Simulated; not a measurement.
# SiC (F-43m): V_Si, q = +1

How does the lattice of SiC (F-43m) respond to V_Si at charge +1, and which states lie at the filling edge? The model is a cell of 64 host atoms with 1 Si taken out.

Calculated with an electronic-structure code; plane-wave PAW DFT, r2SCAN; relaxation and single points of a defect supercell at fixed charge in a uniform background.

## Step 1: Starting point

The cell holds 63 atoms: 31 Si and 32 C. Its edges and angles: a = 8.713 Å, b = 8.713 Å, c = 8.713 Å, α = 90.0°, β = 90.0°, γ = 90.0°. It derives from SiC (space group F-43m). Nearest the centre at fractional (0.500, 0.500, 0.500): C31 at 1.89 Å, C46 at 1.89 Å, C53 at 1.89 Å, C8 at 1.89 Å, Si27 at 3.08 Å, Si28 at 3.08 Å, Si19 at 3.08 Å, Si12 at 3.08 Å. The cell carries charge +1.

Structure file:

```xyz
63
Lattice="8.7132 0.0000 0.0000 0.0000 0.0000 -8.7132 0.0000 8.7132 0.0000" Properties=species:S:1:pos:R:3 pbc="T T T"
Si    0.0000    0.0000    0.0000
Si    0.0000    2.1783   -2.1783
Si    2.1783    2.1783    0.0000
Si    2.1783    0.0000   -2.1783
C     1.0891    3.2674   -1.0891
C     1.0891    1.0891   -3.2674
C     3.2674    1.0891   -1.0891
C     3.2674    3.2674   -3.2674
Si    0.0000    4.3566    0.0000
Si    0.0000    6.5349   -2.1783
Si    2.1783    6.5349    0.0000
Si    2.1783    4.3566   -2.1783
C     1.0891    7.6240   -1.0891
C     1.0891    5.4457   -3.2674
C     3.2674    5.4457   -1.0891
C     3.2674    7.6240   -3.2674
Si    0.0000    0.0000   -4.3566
Si    0.0000    2.1783   -6.5349
Si    2.1783    2.1783   -4.3566
Si    2.1783    0.0000   -6.5349
C     1.0891    3.2674   -5.4457
C     1.0891    1.0891   -7.6240
C     3.2674    1.0891   -5.4457
C     3.2674    3.2674   -7.6240
Si    0.0000    4.3566   -4.3566
Si    0.0000    6.5349   -6.5349
Si    2.1783    6.5349   -4.3566
Si    2.1783    4.3566   -6.5349
C     1.0891    7.6240   -5.4457
C     1.0891    5.4457   -7.6240
C     3.2674    5.4457   -5.4457
C     3.2674    7.6240   -7.6240
Si    4.3566    0.0000    0.0000
Si    4.3566    2.1783   -2.1783
Si    6.5349    2.1783    0.0000
Si    6.5349    0.0000   -2.1783
C     5.4457    3.2674   -1.0891
C     5.4457    1.0891   -3.2674
C     7.6240    1.0891   -1.0891
C     7.6240    3.2674   -3.2674
Si    4.3566    4.3566    0.0000
Si    4.3566    6.5349   -2.1783
Si    6.5349    6.5349    0.0000
Si    6.5349    4.3566   -2.1783
C     5.4457    7.6240   -1.0891
C     5.4457    5.4457   -3.2674
C     7.6240    5.4457   -1.0891
C     7.6240    7.6240   -3.2674
Si    4.3566    0.0000   -4.3566
Si    4.3566    2.1783   -6.5349
Si    6.5349    2.1783   -4.3566
Si    6.5349    0.0000   -6.5349
C     5.4457    3.2674   -5.4457
C     5.4457    1.0891   -7.6240
C     7.6240    1.0891   -5.4457
C     7.6240    3.2674   -7.6240
Si    4.3566    6.5349   -6.5349
Si    6.5349    6.5349   -4.3566
Si    6.5349    4.3566   -6.5349
C     5.4457    7.6240   -5.4457
C     5.4457    5.4457   -7.6240
C     7.6240    5.4457   -5.4457
C     7.6240    7.6240   -7.6240
```

Screening for the image-charge correction: ε∞ = 7.06, ε0 = 10.43, computed on the host (DFPT, PBEsol, on the r2SCAN cell), and a cell off the functional's own equilibrium shifts the ionic part.

The cell's shortest repeat is 8.7 Å.

Spin is on, and the cell's moment is fixed at 1 μB.

## Step 2: Relaxing the atoms, r2SCAN

Each atom starts 0.05 Å or so off its site in a random direction: a symmetric start keeps its symmetry, and would miss off-centre moves and Jahn–Teller distortions. Forces are taken at one point at (¼, ¼, ¼). The cell holds 1 electron fewer than the neutral one, with a uniform background that keeps it neutral on the whole. The electron count is odd, so at least one spin is unpaired; this run locks the moment at 1 μB.

Contents of qp1_M1.relax/input.yaml:

```yaml
crystal:
  lattice:
    - [4.35659249, 0.0, 0.0]
    - [0.0, 0.0, -4.35659249]
    - [0.0, 4.35659249, 0.0]
  atoms:
    - { symbol: Si, position: [0.0, 0.0, 0.0] }
    - { symbol: Si, position: [0.0, 0.5, 0.5] }
    - { symbol: Si, position: [0.5, 0.0, 0.5] }
    - { symbol: Si, position: [0.5, 0.5, 0.0] }
    - { symbol: C, position: [0.25, 0.25, 0.75] }
    - { symbol: C, position: [0.25, 0.75, 0.25] }
    - { symbol: C, position: [0.75, 0.25, 0.25] }
    - { symbol: C, position: [0.75, 0.75, 0.75] }
  supercell: [2, 2, 2]
  defects: [{ vacancy: 56 }]
total_charge: 1
basis:
  ecutwfc: 500
  xc_grid: 2
hamiltonian:
  xc: r2scan
  pseudopotentials: { kind: paw, paw: { folder: soft_1 } }
kpoints:
  mp_grid: { grid: [1, 1, 1], shift: [0.25, 0.25, 0.25] }
magnetization:
  spin_polarized: true
  initial_magnetization: 1
  spin_locking: { lock_magnetization: hard }
scf:
  occupations: { method: fixed }
  max_iter: 100
output:
  forces: true
  charged_corrections: { epsilon: 7.06, static_epsilon: 10.43 }
relax:
  f_tol: 0.02
  max_steps: 80
  random_displacement: { amplitude: 0.05, seed: 4996 }
checkpoint:
  write: "../qp1_M1.relax.run"
  compress: false
  write_wavefunctions: true
  write_every: 100000
```

Launch:

```console
> dft run input.yaml --threads 8 --pin off --max-ram 15073MiB --backend cpu --events-out ev --progress --plain --runs-dir out
```

Numbers of over 12 decimals in the logs are rounded to 6 here.

What it wrote:

```text
[... repeated set-up lines and file paths are left out, and long positions are rounded to six places ...]
Warning: This run holds its total moment fixed (magnetization.spin_locking.lock_magnetization: hard) and mixes its density by anderson or broyden (scf.mixing.algorithm, typed or taken by auto). [...]
Engine: dft, aarch64-unknown-linux-gnu
Pseudopotentials: kind: paw
Pseudopotential: Si, paw, valence charge 4, recommended cutoff 500 eV (meta_gga), soft_1/Si.paw
Pseudopotential: C, paw, valence charge 4, recommended cutoff 500 eV (meta_gga), soft_1/C.paw
Functional definition: r2SCAN
  parameter k0 = 0.174
  parameter k1 = 0.065
  parameter a1 = 4.9479
  exchange = r2scan_x(k0 = k0, k1 = k1, a1 = a1)
  correlation = r2scan_c
Crystal: 63 atoms, lattice volume = 661.501 Å³
Basis set: ecut = 500 eV, 16831 PW (Γ), exchange–correlation on 128×128×128 points (8 copies of the dense FFT grid, shifted against one another)
Bands: 189, of which v1, the nominal top of the filled ones, is band 126 counted from 1 (125 counted from 0)
Symmetry: 1 space group operations
k-points: 1
Non-local potential: Si, projectors of the file, l = 0: 2, l = 1: 2, l = 2: 1
Non-local potential: C, projectors of the file, l = 0: 2, l = 1: 2, l = 2: 1
PAW form: soft (Blöchl's): semilocal exchange-correlation on the pseudo side does not see the compensation charge
PAW frozen core: Si, regenerated for the run's functional (the file was generated under x = pbe(κ = 0.804, μ = 0.219515), c = pbe(β = 0.066725))
PAW frozen core: C, regenerated for the run's functional (the file was generated under x = pbe(κ = 0.804, μ = 0.219515), c = pbe(β = 0.066725))
PAW one-centre angular grid: Si, 302 points (default); XC on 160 Gauss nodes
PAW one-centre angular grid: C, 302 points (default); XC on 219 of its mesh's 2255 points in the sphere
Initial density: superposition of atomic densities (chi_scale 0.1, normalization cell)
Starting moments: Σ|m| = 1 μB on 63 of 63 sites
Initial wavefunctions: pseudopotential atomic-orbital guess
Functional: x = r2scan, c = r2scan; τ floored in thin density (d = 2e-4 eV/Å³)
SCF iter   1: F=—  HF=-27924.038487 eV  |F-HF|=—  |Δ(HF+E_count)|=         —  Δρ=7.20e-2 (↑7.20e-2 ↓7.20e-2)  dr2=1.69e2  dr2_τ=4.23e0  dr2_m=2.21e-1  M=1.000 μB ∫|m|=1.012 μB  β_m=1.20  ethr=3.10e-3  ⟨swp⟩=4.0  Hψ=1298  notcnv=0  defer=122
preconditioner: auto → Resta (q_TF=auto, 2.321 Å⁻¹)  ε∞=3.9  [insulator: Δε(μ)=0.322 eV  Ē_g=13.483 eV  n_scr=146 (ndim 8)  ℏωp=22.9 eV  f_vac=0.000  ε∞_Penn≈3.9]
spin=Collinear: Resta preconditioning applied to the charge; magnetization (m = ρ↑ − ρ↓) channel mixes plain (no charge-response kernel on spin).
SCF iter   2: F=—  HF=-27891.623805 eV  |F-HF|=—  |Δ(HF+E_count)|=    3.24e1  Δρ=4.18e-2 (↑4.17e-2 ↓4.18e-2)  dr2=5.42e1  dr2_τ=2.41e-1  dr2_m=9.52e-3  M=1.000 μB ∫|m|=1.264 μB  β_m=1.20  ethr=3.10e-3  ⟨swp⟩=3.0  Hψ=653  notcnv=0  defer=123  κ⁻¹=1.0e0(r=1)
SCF iter   3: F=—  HF=-27881.647188 eV  |F-HF|=—  |Δ(HF+E_count)|=    9.98e0  Δρ=1.63e-2 (↑1.63e-2 ↓1.61e-2)  dr2=5.37e0  dr2_τ=2.61e-2  dr2_m=1.05e-2  M=1.000 μB ∫|m|=1.509 μB  β_m=1.20  ethr=3.10e-3  ⟨swp⟩=3.0  Hψ=587  notcnv=0  defer=123  κ⁻¹=6.2e-2(r=2)
SCF iter   4: F=—  HF=-27882.003443 eV  |F-HF|=—  |Δ(HF+E_count)|=   3.56e-1  Δρ=1.03e-2 (↑1.03e-2 ↓1.03e-2)  dr2=1.64e0  dr2_τ=1.09e-2  dr2_m=9.80e-4  M=1.000 μB ∫|m|=1.589 μB  β_m=1.20  ethr=2.14e-3  ⟨swp⟩=3.0  Hψ=555  notcnv=0  defer=123  κ⁻¹=1.3e-2(r=3)
SCF iter   5: F=—  HF=-27882.219461 eV  |F-HF|=—  |Δ(HF+E_count)|=   2.16e-1  Δρ=5.50e-3 (↑5.48e-3 ↓5.50e-3)  dr2=4.73e-1  dr2_τ=3.33e-3  dr2_m=6.86e-4  M=1.000 μB ∫|m|=1.716 μB  β_m=1.20  ethr=6.53e-4  ⟨swp⟩=2.0  Hψ=266  notcnv=0  defer=123  κ⁻¹=2.5e-3(r=4)
SCF iter   6: F=—  HF=-27882.305537 eV  |F-HF|=—  |Δ(HF+E_count)|=   8.61e-2  Δρ=9.30e-4 (↑9.30e-4 ↓9.29e-4)  dr2=1.33e-2  dr2_τ=1.84e-4  dr2_m=8.23e-4  M=1.000 μB ∫|m|=1.964 μB  β_m=1.20  ethr=1.88e-4  ⟨swp⟩=3.5  Hψ=519  notcnv=0  defer=123  κ⁻¹=1.3e-4(r=5)
SCF iter   7: F=—  HF=-27882.311636 eV  |F-HF|=—  |Δ(HF+E_count)|=   6.10e-3  Δρ=6.98e-4 (↑6.98e-4 ↓6.68e-4)  dr2=5.83e-3  dr2_τ=8.89e-5  dr2_m=5.95e-4  M=1.000 μB ∫|m|=2.074 μB  β_m=1.20  ethr=5.28e-6  ⟨swp⟩=3.0  Hψ=567  notcnv=0  defer=123  κ⁻¹=1.9e-5(r=6)
SCF iter   8: F=—  HF=-27882.318836 eV  |F-HF|=—  |Δ(HF+E_count)|=   7.20e-3  Δρ=2.99e-4 (↑2.99e-4 ↓2.88e-4)  dr2=1.11e-3  dr2_τ=2.14e-5  dr2_m=1.70e-4  M=1.000 μB ∫|m|=2.273 μB  β_m=1.20  ethr=2.32e-6  ⟨swp⟩=3.5  Hψ=600  notcnv=0  defer=123  κ⁻¹=2.0e-6(r=7)
SCF iter   9: F=—  HF=-27882.321071 eV  |F-HF|=—  |Δ(HF+E_count)|=   2.24e-3  Δρ=1.81e-4 (↑1.81e-4 ↓1.59e-4)  dr2=3.58e-4  dr2_τ=7.32e-6  dr2_m=8.57e-5  M=1.000 μB ∫|m|=2.358 μB  β_m=1.20  ethr=4.44e-7  ⟨swp⟩=3.0  Hψ=612  notcnv=0  defer=123  κ⁻¹=9.6e-7(r=8)
SCF iter  10: F=—  HF=-27882.322332 eV  |F-HF|=—  |Δ(HF+E_count)|=   1.26e-3  Δρ=1.85e-4 (↑1.85e-4 ↓1.38e-4)  dr2=1.42e-4  dr2_τ=8.92e-6  dr2_m=1.25e-4  M=1.000 μB ∫|m|=2.415 μB  β_m=1.20  ethr=1.43e-7  ⟨swp⟩=3.0  Hψ=588  notcnv=0  defer=123  κ⁻¹=8.2e-7(r=8)
SCF iter  11: F=—  HF=-27882.323080 eV  |F-HF|=—  |Δ(HF+E_count)|=   7.48e-4  Δρ=2.11e-4 (↑2.11e-4 ↓1.56e-4)  dr2=1.26e-4  dr2_τ=1.22e-5  dr2_m=1.77e-4  M=1.000 μB ∫|m|=2.439 μB  β_m=1.20  ethr=5.67e-8  ⟨swp⟩=3.0  Hψ=543  notcnv=0  defer=123  κ⁻¹=2.4e-6(r=8)
SCF iter  12: F=—  HF=-27882.322298 eV  |F-HF|=—  |Δ(HF+E_count)|=   7.82e-4  Δρ=1.77e-4 (↑1.77e-4 ↓1.32e-4)  dr2=1.17e-4  dr2_τ=8.21e-6  dr2_m=1.17e-4  M=1.000 μB ∫|m|=2.415 μB  β_m=1.20  ethr=5.03e-8  ⟨swp⟩=3.0  Hψ=567  notcnv=0  defer=123  κ⁻¹=1.6e-6(r=8)
SCF iter  13: F=—  HF=-27882.321231 eV  |F-HF|=—  |Δ(HF+E_count)|=   1.07e-3  Δρ=9.17e-5 (↑9.17e-5 ↓6.46e-5)  dr2=6.49e-5  dr2_τ=1.76e-6  dr2_m=2.09e-5  M=1.000 μB ∫|m|=2.387 μB  β_m=1.20  ethr=4.68e-8  ⟨swp⟩=3.0  Hψ=752  notcnv=0  defer=123  κ⁻¹=4.0e-2(r=7)
SCF iter  14: F=—  HF=-27882.322044 eV  |F-HF|=—  |Δ(HF+E_count)|=   8.13e-4  Δρ=1.38e-4 (↑1.38e-4 ↓1.17e-4)  dr2=3.84e-5  dr2_τ=6.01e-6  dr2_m=8.93e-5  M=1.000 μB ∫|m|=2.412 μB  β_m=1.20  ethr=2.58e-8  ⟨swp⟩=3.0  Hψ=806  notcnv=0  defer=123  κ⁻¹=2.5e-2(r=7)
SCF iter  15: F=—  HF=-27882.323513 eV  |F-HF|=—  |Δ(HF+E_count)|=   1.47e-3  Δρ=2.19e-4 (↑2.19e-4 ↓1.68e-4)  dr2=9.71e-5  dr2_τ=1.44e-5  dr2_m=2.08e-4  M=1.000 μB ∫|m|=2.458 μB  β_m=1.20  ethr=1.53e-8  ⟨swp⟩=4.0  Hψ=879  notcnv=0  defer=123  κ⁻¹=2.0e-2(r=7)
SCF iter  16: F=—  HF=-27882.327662 eV  |F-HF|=—  |Δ(HF+E_count)|=   4.15e-3  Δρ=3.48e-4 (↑3.48e-4 ↓2.38e-4)  dr2=3.83e-4  dr2_τ=3.24e-5  dr2_m=4.60e-4  M=1.000 μB ∫|m|=2.581 μB  β_m=1.20  ethr=1.53e-8  ⟨swp⟩=7.0  Hψ=1273  notcnv=0  defer=123  κ⁻¹=1.1e-2(r=7)
[...]
relax step   4: F+E_penalty+E_count = -27885.15227009 eV  Δ(F+E_penalty+E_count) = +2.077e-2 eV  max|allowed force component| = 3.918e-1 eV/Å  Δτ_max = 0.0167 Å  (10 SCF iters, dr2 threshold 9.74e-7 eV, rejected (line search))
relax step   5: F+E_penalty+E_count = -27885.17748796 eV  Δ(F+E_penalty+E_count) = -4.450e-3 eV  max|allowed force component| = 5.983e-3 eV/Å  Δτ_max = 0.0052 Å  (11 SCF iters, accepted)
SCF iter   1: F=—  HF=-27885.177159 eV  |F-HF|=—  |Δ(HF+E_count)|=         —  Δρ=2.48e-5 (↑2.34e-5 ↓2.48e-5)  dr2=1.68e-5  dr2_τ=2.80e-6  dr2_m=2.33e-7  M=1.000 μB ∫|m|=2.598 μB  β_m=1.20  ethr=5.86e-8  ⟨swp⟩=4.0  Hψ=699  notcnv=0  defer=122
SCF iter   2: F=—  HF=-27885.177507 eV  |F-HF|=—  |Δ(HF+E_count)|=   3.48e-4  Δρ=1.66e-5 (↑1.66e-5 ↓1.61e-5)  dr2=7.43e-6  dr2_τ=1.31e-8  dr2_m=1.94e-8  M=1.000 μB ∫|m|=2.598 μB  β_m=1.20  ethr=6.68e-9  ⟨swp⟩=2.0  Hψ=505  notcnv=0  defer=116  κ⁻¹=1.0e0(r=1)
SCF iter   3: F=—  HF=-27885.177505 eV  |F-HF|=—  |Δ(HF+E_count)|=   1.42e-6  Δρ=8.22e-6 (↑8.22e-6 ↓8.20e-6)  dr2=1.66e-6  dr2_τ=3.43e-9  dr2_m=5.24e-9  M=1.000 μB ∫|m|=2.598 μB  β_m=1.20  ethr=2.96e-9  ⟨swp⟩=2.0  Hψ=462  notcnv=0  defer=116  κ⁻¹=1.9e-1(r=2)
SCF iter   4: F=—  HF=-27885.177505 eV  |F-HF|=—  |Δ(HF+E_count)|=   2.58e-7  Δρ=2.86e-6 (↑2.86e-6 ↓2.70e-6)  dr2=1.73e-7  dr2_τ=9.01e-10  dr2_m=1.88e-9  M=1.000 μB ∫|m|=2.598 μB  β_m=1.20  ethr=6.60e-10  ⟨swp⟩=2.0  Hψ=462  notcnv=0  defer=116  κ⁻¹=1.2e-2(r=3)
SCF iter   5: F=-27885.177505 eV  HF=-27885.177505 eV  |F-HF|=7.32e-9  |Δ(HF+E_count)|=   2.57e-8  Δρ=1.44e-6 (↑1.44e-6 ↓1.34e-6)  dr2=3.75e-8  dr2_τ=2.50e-10  dr2_m=8.00e-10  M=1.000 μB ∫|m|=2.598 μB  ethr=3.98e-11  ⟨swp⟩=4.0  Hψ=1030  notcnv=0
SCF 6 converged in 5 iterations: F = -27885.177505 eV  dr2 = 3.75e-8
relax step   6: F+E_penalty+E_count = -27885.17750503 eV  Δ(F+E_penalty+E_count) = -1.708e-5 eV  max|allowed force component| = 2.000e-3 eV/Å  Δτ_max = 0.0006 Å  (5 SCF iters, accepted)
NSCF: frozen V_eff on 1 k-points
the band table was solved once a step of the walk had ended and its energy, with any forces and stress, was formed, with the checks that follow a solve (2177 applications of the Hamiltonian). They found nothing against the state; [...]
iter 1 solved again at ethr=1.50e-11 eV; its pass at ethr=3.10e-3 eV (dr2=3.76e-8 eV) is discarded
SCF iter   1: F=—  HF=-27885.177505 eV  |F-HF|=—  |Δ(HF+E_count)|=         —  Δρ=1.44e-6 (↑1.44e-6 ↓1.34e-6)  dr2=3.75e-8  dr2_τ=2.49e-10  dr2_m=7.97e-10  M=1.000 μB ∫|m|=2.598 μB  β_m=1.20  ethr=1.50e-11  ⟨swp⟩=1.0  Hψ=1054  notcnv=0
SCF iter   2: F=-27885.177505 eV  HF=-27885.177505 eV  |F-HF|=7.04e-9  |Δ(HF+E_count)|=   8.25e-9  Δρ=1.11e-6 (↑1.11e-6 ↓1.03e-6)  dr2=2.06e-8  dr2_τ=1.20e-10  dr2_m=4.86e-10  M=1.000 μB ∫|m|=2.598 μB  ethr=1.49e-11  ⟨swp⟩=3.0  Hψ=790  notcnv=0
SCF 7 converged in 2 iterations: F = -27885.177505 eV  dr2 = 2.06e-8
NSCF: frozen V_eff on 1 k-points
the band table was solved once a step of the walk had ended and its energy, with any forces and stress, was formed, with the checks that follow a solve (1359 applications of the Hamiltonian). They found nothing against the state; [...]
SCF converged after 2 iterations
Stability not checked: this state was not tested for a lower state beside it, because the mixer in use, unlike msr1, does not test its closes by its own steps (another_mixer; see scf.mixing.algorithm and scf.lower_state_search)
Magnetization: 1.0000 μB (126.0000 up, 125.0000 down)
Absolute magnetization: 2.6073 μB (∫|ρ↑−ρ↓|, with the PAW one-centre terms)
Spin contamination: 0.4507 ħ² per cell (⟨S²⟩ above its minimum at these occupations)
Per-site moments (μB) at R_I (Å): [(-5.91976306356622e-7, 0.777216), (-0.000306378, 0.775606), (-0.00028504, 0.775509), [... 60 left out ...]
Free energy (F): -27885.177505 eV
Harris-Foulkes:  -27885.177505 eV  (|F-HF|=7.04e-9)
Internal energy: -27885.177505 eV  (E = F + TS)
E sigma→0 (E₀):  -27885.177505 eV
Fermi energy:    8.722458 (↑ 8.722458, ↓ 8.711881) eV
--- Per-component energies (eV) ---
  E_band       = 713.584954
  E_kinetic    = 4205.984810
  E_local      = -3289.510395  (includes V_loc(G=0)·N_el)
  E_nonlocal   = 1389.846568
  E_hartree    = 1112.999249
  E_xc         = -3175.846276
  E_vxc        = -3693.681173  (∫ρ·V_xc dr)
  E_paw        = -19318.018432  (= ΣΔE_a)
  E_vpaw       = -297.232350  (= ΣTr[D̂ρ^β])
  E_aug_tail   = 0.000450  (compensation charges beyond the density's cutoff)
  E_vtau       = 172.178119  (kinetic-family band-sum trace: ∫τ·v_τ [+ j·A + Jᵃ·Aᵃ] dr)
  E_ewald      = -8807.471289
  E_core_change = -3.162190  (= ΣΔE_core)
  E_smearing   = -0.000000  (= −TS)
  E_closure    = 0.000000  (closes the sum)
  E_deformation_potential = 17.698271  (in the stress; not in F)
  Σ components = -27885.177505   (vs F -27885.177505, Δ=0.00e0)
--- Forces (eV/Å), atoms counted from 1 ---
  atom   1  Si     0.00039244     0.00030034    -0.00109445
  atom   2  Si    -0.00022826    -0.00023230    -0.00007434
  [... 5 atoms left out ...]
  atom   8  C      0.00031252    -0.00082962    -0.00057483
  [... 3 atoms left out ...]
  atom  12  Si    -0.00059227     0.00005777     0.00039279
  [... 6 atoms left out ...]
  atom  19  Si    -0.00044320     0.00101566     0.00016824
  [... 7 atoms left out ...]
  atom  27  Si     0.00103014    -0.00195272     0.00019811
  atom  28  Si    -0.00058563     0.00153845    -0.00035817
  [... 2 atoms left out ...]
  atom  31  C      0.00015208     0.00065298     0.00127918
  [... 12 atoms left out ...]
  atom  44  Si     0.00034667     0.00014210    -0.00099811
  [... 1 atom left out ...]
  atom  46  C     -0.00024603    -0.00073893     0.00022763
  [... 3 atoms left out ...]
  atom  50  Si    -0.00052784     0.00070499     0.00088235
  [... 2 atoms left out ...]
  atom  53  C     -0.00024744    -0.00127193    -0.00043250
  [... 10 atoms left out ...]
  max |Σ_I F_I| component: 1.56e-3 eV/Å
--- Charged-cell corrections in eV (Makov–Payne, q = +1.000 e, ε = 10.430) ---
  F (periodic)     = -27885.177505  (uncorrected; the corrections below are reported, never added to it)
  E_corr1          = +0.224784  (monopole, q²α_M/2εL)
  F Makov-Payne    = -27884.952721  (F + E_corr1; no measured alignment; for a localised charge, not one spread in a band: unchecked)
  no potential alignment in this run, which stands beside a crystal: run the host's input off dft write-host-input, and read the two finished runs by dft place-levels (neither reads a slab, a wire or a sheet, whose cell leaves a vacuum)
--- Band table (eV) ---
  k-point 0 ↑: bands = ["-6.8094", "-6.0512", "-6.0244", "-5.8778", [... 181 left out ...] "17.6358", "17.7926", "17.7965", "17.8106"]
  k-point 0 ↓: bands = ["-6.7914", "-6.0378", "-6.0236", "-5.8328", [... 181 left out ...] "17.7158", "17.8018", "17.8060", "17.8139"]
--- Relaxed structure (6 steps of the walk, 5 accepted, 0 SCFs on fresh bases) ---
  F+E_penalty+E_count = -27885.17750503 eV   max|allowed force component| = 2.000e-3 eV/Å
  atoms:
    - { symbol: Si, position: [-1.765521541240442e-5, 0.000325, 0.000282] }
    - { symbol: Si, position: [0.000751, 0.249836, 0.249824] }
    [... 5 atoms left out ...]
    - { symbol: C, position: [0.361490, 0.361105, 0.361807] }
    [... 3 atoms left out ...]
    - { symbol: Si, position: [0.249343, 0.249423, 0.501526] }
    [... 6 atoms left out ...]
    - { symbol: Si, position: [0.249360, 0.501193, 0.249655] }
    [... 7 atoms left out ...]
    - { symbol: Si, position: [0.249379, 0.496151, 0.750814] }
    - { symbol: Si, position: [0.249323, 0.750711, 0.496302] }
    [... 2 atoms left out ...]
    - { symbol: C, position: [0.360367, 0.640929, 0.641004] }
    [... 12 atoms left out ...]
    - { symbol: Si, position: [0.749903, 0.249995, 0.496527] }
    [... 1 atom left out ...]
    - { symbol: C, position: [0.637417, 0.363115, 0.637716] }
    [... 3 atoms left out ...]
    - { symbol: Si, position: [0.496026, 0.750710, 0.249623] }
    [... 2 atoms left out ...]
    - { symbol: C, position: [0.640691, 0.640900, 0.360706] }
    [... 10 atoms left out ...]
```

The job ended after 2.9 min (8 threads of Arm Neoverse N1, shared host; peak memory 2.1 GiB; 22 min of CPU time).

The steps of the relaxation:

```csv
step,energy less that of the first step (eV),largest force component (eV/Å)
1,0.0000,2.4915
2,-2.2569,1.1109
3,-2.8310,0.1249
4,-2.8102,0.3918
5,-2.8354,0.0060
6,-2.8354,0.0020
```

Relaxation step 4 was tried and not accepted.

The atoms that moved most (Å, from the sites as typed, ahead of the random displacement, the mean shift of all atoms taken out):

```csv
atom,dx,dy,dz,length
C31,-0.127,0.138,-0.136,0.231
C53,0.138,-0.126,-0.135,0.231
C8,-0.117,-0.117,0.124,0.207
C46,0.109,0.109,0.107,0.188
Si27,-0.005,0.005,0.037,0.037
Si51,0.005,-0.004,0.037,0.037
Si57,0.029,0.017,-0.015,0.037
Si59,0.017,0.029,-0.015,0.036
```

The largest force component ends at 0.0020 eV/Å, within the tolerance of 0.02 eV/Å. The energy fell by 2.84 eV, counted from the randomly displaced start.

Neighbours of the ideal centre at the end:

```csv
atom,distance (Å)
C46,2.073
C8,2.091
C53,2.117
C31,2.121
Si44,3.080
Si42,3.082
Si51,3.086
Si34,3.086
Si19,3.087
Si50,3.087
Si12,3.088
Si28,3.089
Si27,3.090
Si58,3.095
Si59,3.105
Si57,3.107
```

[end of part 1 of 2]

[Logs are printed without paths, hosts, clocks, repeated set-up lines and the standing remarks that a program may print on its own settings, such as how far it seeks lower states.]

[Hosts, paths, dates, database ids (printed as entryN), source tags and the programs' standing remarks are cut or masked in the printed files.]

[A defect's name tells the site on which it was built; relaxed atoms can leave that site.]

[For some hosts the program warned that the k-mesh of the response run may be too coarse for force constants and the static dielectric constant; such warnings are not shown here.]
